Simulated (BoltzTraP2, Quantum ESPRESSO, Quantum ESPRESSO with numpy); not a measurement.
# Band extrema and thermoelectric coefficients of InP, part 4 of 4

Wanted: the gap, valleys, effective masses and constant-relaxation-time transport of InP.

Quantum ESPRESSO 7.5; DFT PBEsol, scalar-relativistic, plane waves, PseudoDojo norm-conserving pseudopotentials.

So far, gap on the ground-state mesh (eV): step 2 (a first look on a coarse mesh) 0.611; step 3 (ground state) 0.613.

The database entry behind the starting cell differs from later determinations by our own check (0.1 to 0.3 % short, probably kX units), so it need not match the best structure at ambient conditions.

**6. Boltzmann transport at constant relaxation time**

Boltzmann transport with one relaxation time: doping only moves the chemical potential, and τ drops out of the Seebeck and Hall coefficients.

This step: DFT PBEsol, scalar-relativistic, plane waves, PseudoDojo norm-conserving pseudopotentials (Quantum ESPRESSO with numpy post-processing).

This step gave:

| Property | Result |
| --- | --- |
| hole density-of-states mass at 300 K | 1.36 m_e, all valleys |
| electron density-of-states mass at 300 K | 0.0607 m_e, all valleys; rough where light |
| gap used | 0.6134 eV |

Rigid bands, constant relaxation time; rows that the mesh does not resolve are left out; x, y and z agree. Transport, by row, the first 40 of 42 rows:

| T (K) | doping (cm^-3, + holes) | mu - E_VBM (eV) | S x (uV/K) | sigma/tau x (1/(Ω m s)) | kappa_e/tau x (W/(m K s)) | S² sigma/tau x (W/(m K² s)) | R_H, B along z (cm³/C) | Lorenz number (1e-8 V²/K²) | conductivity mass (m_e) | minority/majority carriers | mean S with tau ~ 1/DOS (uV/K) |
| --- | --- | --- | --- | --- | --- | --- | --- | --- | --- | --- | --- |
| 300 | -1.00e21 | 1.664 | -37.6 | 1.01e20 | 7.49e14 | 1.43e11 | -0.00496 | 2.48 | 0.28 | 4.50e-30 | 5.5 |
| 300 | -3.00e20 | 1.48 | -50.7 | 3.43e19 | 2.62e14 | 8.82e10 | -0.0177 | 2.55 | 0.246 | 1.80e-26 | 17.2 |
| 300 | -1.00e20 | 1.284 | -18 | 1.42e19 | 1.07e14 | 4.59e9 | -0.0594 | 2.52 | 0.199 | 1.10e-22 | 9.7 |
| 300 | -3.00e19 | 1.016 | -25.1 | 6.74e18 | 4.90e13 | 4.26e9 | -0.207 | 2.42 | 0.125 | 1.10e-17 | -10.3 |
| 300 | 1.00e17 | 0.1547 | 752 | 6.10e15 | 3.31e10 | 3.45e9 | 74 | 1.81 | 0.462 | 7.40e-8 | 696.3 |
| 300 | 1.00e18 | 0.0949 | 553.7 | 6.11e16 | 3.31e11 | 1.87e10 | 7.39 | 1.81 | 0.461 | 7.30e-10 | 498.4 |
| 300 | 3.00e18 | 0.0661 | 459.3 | 1.84e17 | 9.94e11 | 3.87e10 | 2.46 | 1.81 | 0.461 | 8.00e-11 | 404.7 |
| 300 | 1.00e19 | 0.0336 | 356.5 | 6.15e17 | 3.32e12 | 7.81e10 | 0.729 | 1.8 | 0.458 | 6.80e-12 | 304.3 |
| 300 | 3.00e19 | 0.0013 | 264.1 | 1.87e18 | 1.01e13 | 1.30e11 | 0.237 | 1.8 | 0.453 | 6.50e-13 | 218.3 |
| 300 | 1.00e20 | -0.0428 | 166.4 | 6.36e18 | 3.53e13 | 1.76e11 | 0.0666 | 1.85 | 0.443 | 3.60e-14 | 134.1 |
| 300 | 3.00e20 | -0.1062 | 89 | 1.89e19 | 1.19e14 | 1.50e11 | 0.0207 | 2.1 | 0.448 | 1.00e-15 | 63.1 |
| 300 | 1.00e21 | -0.2399 | 43.7 | 5.70e19 | 4.04e14 | 1.09e11 | 0.00561 | 2.36 | 0.494 | 1.70e-18 | 25.1 |
| 600 | -1.00e21 | 1.647 | -72.5 | 9.84e19 | 1.44e15 | 5.17e11 | -0.00497 | 2.45 | 0.286 | 1.80e-15 | 2.3 |
| 600 | -3.00e20 | 1.457 | -90.3 | 3.40e19 | 5.90e14 | 2.77e11 | -0.0178 | 2.9 | 0.249 | 2.40e-13 | 48.1 |
| 600 | -1.00e20 | 1.263 | -50.5 | 1.42e19 | 2.59e14 | 3.61e10 | -0.06 | 3.05 | 0.199 | 3.00e-11 | 22.3 |
| 600 | -3.00e19 | 1.004 | -52.4 | 6.55e18 | 9.31e13 | 1.80e10 | -0.211 | 2.37 | 0.129 | 1.50e-8 | -10.1 |
| 600 | -1.00e19 | 0.8272 | -87.6 | 2.91e18 | 3.80e13 | 2.24e10 | -0.64 | 2.17 | 0.0967 | 1.40e-6 | -30.8 |
| 600 | -1.00e18 | 0.6182 | -233.6 | 3.70e17 | 4.18e12 | 2.02e10 | -6.38 | 1.89 | 0.0763 | 7.90e-4 | -179.3 |
| 600 | -1.00e17 | 0.4917 | -398.2 | 4.21e16 | 1.15e12 | 6.68e9 | -56.8 | 4.57 | - | 0.083 | -363.7 |
| 600 | 1.00e17 | 0.363 | 321.9 | 1.03e16 | 3.06e12 | 1.07e9 | -56.7 | 49.5 | - | 0.085 | -550.9 |
| 600 | 1.00e18 | 0.2484 | 624.5 | 6.20e16 | 1.14e12 | 2.42e10 | 6.14 | 3.06 | 0.455 | 0.001 | 74.6 |
| 600 | 3.00e18 | 0.1913 | 538 | 1.85e17 | 2.10e12 | 5.35e10 | 2.15 | 1.89 | 0.457 | 1.10e-4 | 411.1 |
| 600 | 1.00e19 | 0.1281 | 435.5 | 6.16e17 | 6.50e12 | 1.17e11 | 0.645 | 1.76 | 0.458 | 9.90e-6 | 383.7 |
| 600 | 3.00e19 | 0.0686 | 341.6 | 1.85e18 | 1.95e13 | 2.16e11 | 0.214 | 1.76 | 0.458 | 1.00e-6 | 297.6 |
| 600 | 1.00e20 | -0.0031 | 240.7 | 6.14e18 | 6.68e13 | 3.56e11 | 0.0629 | 1.81 | 0.459 | 7.80e-8 | 199.9 |
| 600 | 3.00e20 | -0.086 | 155.1 | 1.81e19 | 2.12e14 | 4.36e11 | 0.0201 | 1.95 | 0.467 | 5.30e-9 | 117.1 |
| 600 | 1.00e21 | -0.2305 | 83.7 | 5.63e19 | 7.43e14 | 3.95e11 | 0.00549 | 2.2 | 0.5 | 9.60e-11 | 51.6 |
| 900 | -3.00e20 | 1.42 | -124.1 | 3.33e19 | 9.43e14 | 5.13e11 | -0.0181 | 3.15 | 0.254 | 8.70e-9 | 52.8 |
| 900 | -1.00e20 | 1.224 | -92.1 | 1.41e19 | 4.58e14 | 1.19e11 | -0.0614 | 3.62 | 0.2 | 3.30e-7 | 24.4 |
| 900 | -3.00e19 | 0.9794 | -86 | 6.23e18 | 1.47e14 | 4.61e10 | -0.217 | 2.63 | 0.136 | 2.60e-5 | -19.2 |
| 900 | -1.00e19 | 0.7992 | -129.2 | 2.69e18 | 5.36e13 | 4.49e10 | -0.658 | 2.21 | 0.105 | 7.80e-4 | -59.3 |
| 900 | -3.00e18 | 0.6577 | -202.1 | 9.44e17 | 2.02e13 | 3.86e10 | -2.14 | 2.38 | 0.091 | 0.016 | -139.6 |
| 900 | -1.00e18 | 0.5664 | -253 | 3.84e17 | 1.70e13 | 2.46e10 | -5.38 | 4.91 | - | 0.14 | -216.3 |
| 900 | -1.00e17 | 0.4947 | -209.5 | 1.87e17 | 2.62e13 | 8.21e9 | -9.86 | 15.6 | - | 0.8 | -285.9 |
| 900 | 1.00e17 | 0.4768 | -163.7 | 1.61e17 | 2.97e13 | 4.32e9 | -10.6 | 20.5 | - | 0.8 | -303.5 |
| 900 | 1.00e18 | 0.4104 | 168.5 | 1.28e17 | 3.71e13 | 3.63e9 | -6.18 | 32.3 | - | 0.15 | -365 |
| 900 | 3.00e18 | 0.3357 | 466.7 | 2.05e17 | 2.54e13 | 4.47e10 | 0.406 | 13.7 | 0.422 | 0.022 | -372.9 |
| 900 | 1.00e19 | 0.2431 | 473.5 | 6.03e17 | 1.72e13 | 1.35e11 | 0.551 | 3.17 | 0.468 | 0.002 | -45 |
| 900 | 3.00e19 | 0.1559 | 390.7 | 1.79e18 | 3.13e13 | 2.73e11 | 0.2 | 1.95 | 0.474 | 2.20e-4 | 253.8 |
| 900 | 1.00e20 | 0.0549 | 290.3 | 5.92e18 | 9.80e13 | 4.98e11 | 0.0597 | 1.84 | 0.476 | 1.80e-5 | 236.1 |

Mean of the diagonal. The Seebeck coefficient by p-type doping:

| p-type doping (cm^-3) | 300 K (μV/K) | 600 K (μV/K) | 900 K (μV/K) |
| --- | --- | --- | --- |
| 1.0e17 | 752 | 322 | -164 |
| 1.0e18 | 554 | 624 | 168 |
| 3.0e18 | 459 | 538 | 467 |
| 1.0e19 | 356 | 436 | 474 |
| 3.0e19 | 264 | 342 | 391 |
| 1.0e20 | 166 | 241 | 290 |
| 3.0e20 | 89 | 155 | 202 |
| 1.0e21 | 43.7 | 83.7 | 119 |

The density of states by energy, zero at the valence-band maximum; read off at these points:

| energy (eV) | density of states (states/eV/cell) |
| --- | --- |
| -1.50 | 1.61 |
| -1.42 | 1.61 |
| -1.40 | 1.57 |
| -1.30 | 1.58 |
| -1.20 | 1.53 |
| -1.14 | 1.62 |
| -1.10 | 1.57 |
| -1.00 | 1.56 |
| -0.90 | 1.08 |
| -0.80 | 0.9 |
| -0.70 | 0.782 |
| -0.60 | 0.653 |
| -0.50 | 0.552 |
| -0.40 | 0.48 |
| -0.30 | 0.365 |
| -0.20 | 0.311 |
| -0.10 | 0.192 |
| 0.00 | 0.017 |
| 0.10 | 0 |
| 0.20 | 0 |
| 0.30 | 0 |
| 0.40 | 0 |
| 0.50 | 0 |
| 0.60 | 0 |
| 0.70 | 0.00200 |
| 0.80 | 0.004 |
| 0.90 | 0.008 |
| 1.00 | 0.006 |
| 1.10 | 0.01 |
| 1.20 | 0.0140 |
| 1.30 | 0.02 |
| 1.40 | 0.0460 |
| 1.50 | 0.113 |
| 1.60 | 0.181 |
| 1.70 | 0.359 |
| 1.80 | 0.579 |
| 1.90 | 0.620 |
| 2.00 | 0.759 |
| 2.06 | 0.869 |
| 2.10 | 0.808 |

The hot, lightly doped rows show conduction by both carriers. Its onset is set by the gap, which a semilocal level does not get right.

Settings: bands on 20×20×20 points, 1607 star functions (5 a point), sums on 120×120×120; no shift of the gap.

The thermal density-of-states mass of electrons, 0.061 mₑ, differs from 0.048 mₑ from the curvature and the valley count: the sum on the mesh is rough for so light a band.

**7. The same bands in BoltzTraP2**

A public code on the same bands checks the own sums.

This step: DFT PBEsol, scalar-relativistic, plane waves, PseudoDojo norm-conserving pseudopotentials; rigid bands, constant relaxation time (BoltzTraP2 26.3.1).

Launch:

```console
> btp2 -vv -n 8 interpolate -m 3 -e -0.1 -E 0.1 x.save
> btp2 -vv -n 8 integrate interpolation.bt2 300:801:250
```

Numbers of over 12 decimals in the logs are rounded to 6 here.

The log of the run:

```text
[... loader messages cut ...]
INFO    │ successfully loaded a Quantum ESPRESSO calculation
INFO    │ Fermi energy: 0.258746
INFO    │ Number of independent second-order linear response tensors: 1
INFO    │ Nvalence (before BANDANA) = 18
INFO    │ BANDANA output
INFO    │ 6 0.045081 0.258746 True
INFO    │ 7 0.132109 0.258746 True
INFO    │ 8 0.149865 0.258746 True
INFO    │ 9 0.281288 0.413090 True
INFO    │ 10 0.338196 0.446460 True
INFO    │ Nvalence (after BANDANA chops off low and high lying bands) = 6.0
INFO    │ there are 256 irreducible k points in the input
INFO    │ 768 irreducible k points have been requested
INFO    │ 48 unique rotations
INFO    │ 36864 total k points in the sphere
INFO    │ 940 irreducible k points have been generated
INFO    │ the interpolation took 0.316 s
INFO    │ about to save the results to <dir>
INFO    │ saving the results took 0.046 s
INFO    │ successfully loaded a BT2 calculation
INFO    │ Fermi energy: 0.258746
INFO    │ sucessfully loaded interpolation.bt2
INFO    │ rebuilding the bands took 0.228 s
INFO    │ computing the DOS took 0.193 s
INFO    │ smoothing the DOS took 0.000627 s
INFO    │ Temperatures: [300. 550. 800.]
INFO    │ Fermi level from DFT: 0.258746
INFO    │ Refined Fermi level: 0.270049
INFO    │ Intrinsic chemical potential for each T: [0.27004943 0.27004943 0.27584963]
INFO    │ Chemical potentials: [0.06865528 0.06913027 0.06960525 0.07008024 0.07055522 0.07103021
INFO    │  ...
INFO    │ computing the FD moments took 0.199 s
INFO    │ trace output file: interpolation.trace
INFO    │ conductivity/seebeck output file: interpolation.condtens
INFO    │ Hall coefficient output file: interpolation.halltens
INFO    │ JSON output file: interpolation.btj
```

Elapsed: 4 s, on 8 threads of Arm Neoverse V2, shared host; peak memory 0.33 GiB; 4.5 s of CPU time.

Resolved: 1.6 or more steps of the interpolation mesh to the thermal or Fermi wavevector, and some 400 points in the thermal shell; interpolated between the rows of .condtens and .halltens to the stated doping; x, y and z agree. Transport, by row:

| T (K) | doping (cm^-3, + holes) | mu - E_VBM (eV) | S x (uV/K) | sigma/tau x (1/(Ω m s)) | kappa_e/tau x (W/(m K s)) | R_H xyz, B along z (cm³/C) | resolved by the mesh |
| --- | --- | --- | --- | --- | --- | --- | --- |
| 300 | -1.00e21 | 1.665 | -46.6 | 1.07e20 | 6.77e14 | -0.00454 | no |
| 300 | -3.00e20 | 1.479 | -51.1 | 3.24e19 | 2.79e14 | -0.0186 | no |
| 300 | -1.00e20 | 1.284 | -2.3 | 1.54e19 | 1.02e14 | -0.0572 | no |
| 300 | -3.00e19 | 1.024 | -84.8 | 6.27e18 | 4.36e13 | -0.21 | no |
| 300 | -1.00e19 | 0.8534 | -80 | 3.23e18 | 2.03e13 | -0.593 | no |
| 300 | -1.00e18 | 0.6634 | -183.8 | 5.40e17 | 9.25e11 | -4.65 | no |
| 300 | 1.00e18 | 0.0955 | 564.8 | 5.81e16 | 3.09e11 | 5.46 | no |
| 300 | 1.00e19 | 0.0342 | 367.2 | 5.88e17 | 3.10e12 | 0.547 | no |
| 300 | 3.00e19 | 0.0019 | 273.7 | 1.81e18 | 9.41e12 | 0.184 | no |
| 300 | 1.00e20 | -0.042 | 171.6 | 6.36e18 | 3.37e13 | 0.0588 | no |
| 300 | 3.00e20 | -0.1055 | 88.6 | 1.94e19 | 1.18e14 | 0.0242 | no |
| 300 | 1.00e21 | -0.2393 | 45.1 | 5.66e19 | 4.07e14 | 0.00509 | no |
| 550 | -1.00e21 | 1.65 | -69 | 9.94e19 | 1.31e15 | -0.00493 | yes |
| 550 | -3.00e20 | 1.462 | -82.6 | 3.38e19 | 5.36e14 | -0.0179 | no |
| 550 | -1.00e20 | 1.27 | -45.7 | 1.46e19 | 2.23e14 | -0.0583 | no |
| 550 | -3.00e19 | 1.008 | -53.1 | 6.42e18 | 9.00e13 | -0.214 | no |
| 550 | -1.00e19 | 0.8337 | -98.8 | 2.92e18 | 3.35e13 | -0.638 | no |
| 550 | -1.00e18 | 0.6248 | -220.9 | 3.99e17 | 3.07e12 | -5.98 | no |
| 550 | 1.00e18 | 0.2218 | 623.8 | 6.16e16 | 7.08e11 | 5.97 | yes |
| 550 | 1.00e19 | 0.1114 | 428.2 | 6.16e17 | 5.72e12 | 0.608 | yes |
| 550 | 3.00e19 | 0.0564 | 333.9 | 1.85e18 | 1.73e13 | 0.204 | yes |
| 550 | 1.00e20 | -0.0104 | 231.7 | 6.22e18 | 6.03e13 | 0.0624 | yes |
| 550 | 3.00e20 | -0.0898 | 144.7 | 1.84e19 | 1.97e14 | 0.021 | no |
| 550 | 1.00e21 | -0.2321 | 77.9 | 5.65e19 | 6.92e14 | 0.00539 | yes |
| 800 | -1.00e21 | 1.631 | -94.1 | 9.63e19 | 1.86e15 | -0.00498 | yes |
| 800 | -3.00e20 | 1.433 | -112.5 | 3.35e19 | 8.40e14 | -0.018 | yes |
| 800 | -1.00e20 | 1.24 | -80.5 | 1.42e19 | 3.86e14 | -0.0602 | no |
| 800 | -3.00e19 | 0.9902 | -72.1 | 6.36e18 | 1.29e14 | -0.216 | no |
| 800 | -1.00e19 | 0.8109 | -120.6 | 2.74e18 | 4.69e13 | -0.657 | no |
| 800 | -1.00e18 | 0.5786 | -258.1 | 3.60e17 | 8.23e12 | -6.1 | no |
| 800 | 1.00e18 | 0.3602 | 405.4 | 8.12e16 | 1.68e13 | -2.51 | yes |
| 800 | 1.00e19 | 0.2038 | 468 | 6.06e17 | 1.05e13 | 0.588 | yes |
| 800 | 3.00e19 | 0.1257 | 377.1 | 1.81e18 | 2.61e13 | 0.201 | yes |
| 800 | 1.00e20 | 0.0346 | 275.5 | 6.02e18 | 8.68e13 | 0.0604 | yes |
| 800 | 3.00e20 | -0.0638 | 187 | 1.78e19 | 2.72e14 | 0.0198 | yes |
| 800 | 1.00e21 | -0.2196 | 107.5 | 5.57e19 | 9.46e14 | 0.00539 | yes |

**8. Summary of results**

```
gap                                                      : 0.613 eV, direct
valence-band maximum                                     : Γ
conduction-band minimum                                  : Γ
electron masses (mₑ)                                     : 0.0484, 0.0484, 0.0484
hole masses along [100], from the top branch down (mₑ)   : 0.425, 0.425, 0.0481
hole masses along [111], from the top branch down (mₑ)   : 0.96, 0.96, 0.0428
Seebeck coefficient at 300 K, p-type 1e19 cm⁻³ (x, y, z) : 356, 356, 356 µV/K
```

**Reading.** InP has a direct gap of 0.61 eV at this level, from Γ to Γ, with conductivity masses of 0.048 mₑ (from the curvature) for electrons and 0.46 mₑ (thermal average) for holes. The conduction valley is nearly isotropic. It turns non-parabolic quickly (1.7 per eV), so the mass rises with filling. The valence top is 3-fold degenerate, so holes have several branches whose masses depend on direction. Spin–orbit coupling, left out here, would split a branch off, which lowers the hole density of states and the p-type Seebeck coefficient. At 1e20 cm⁻³ and 300 K the power factor over τ is larger for holes, by a factor of 38; equal relaxation times are assumed, which favours heavy bands. At low doping and high temperature, carriers excited across this gap cut the Seebeck coefficient and raise the Lorenz number. In a two-band k·p picture mₑ/m* = 1 + E_P/E_g, which gives a Kane energy of 12 eV: the mass scales with the gap, so a level that opens the gap makes the electrons heavier. Between 1e17 and 1e18 cm⁻³ the Seebeck coefficient of holes falls by 198 µV/K, the (k/e) ln 10 = 198 µV/K a decade of a non-degenerate gas. The Lorenz number goes from 1.81 there (1.86 for one parabolic band at constant τ) to 2.36 at 1e21 cm⁻³, near the degenerate limit of 2.44, in 1e-8 V²/K². Semilocal functionals usually give gaps that are too small, and light masses that are too light along with them. Spin–orbit coupling is left out, which can shift and split bands of the heavier elements.

[Launcher and loader lines and one remark on files are left out of these logs.]

[Logs are printed without paths, hosts, clocks, repeated set-up lines and the standing remarks that a program may print on its own settings, such as how far it seeks lower states.]

[Hosts, paths, dates, database ids (printed as entryN), source tags and the programs' standing remarks are cut or masked in the printed files.]
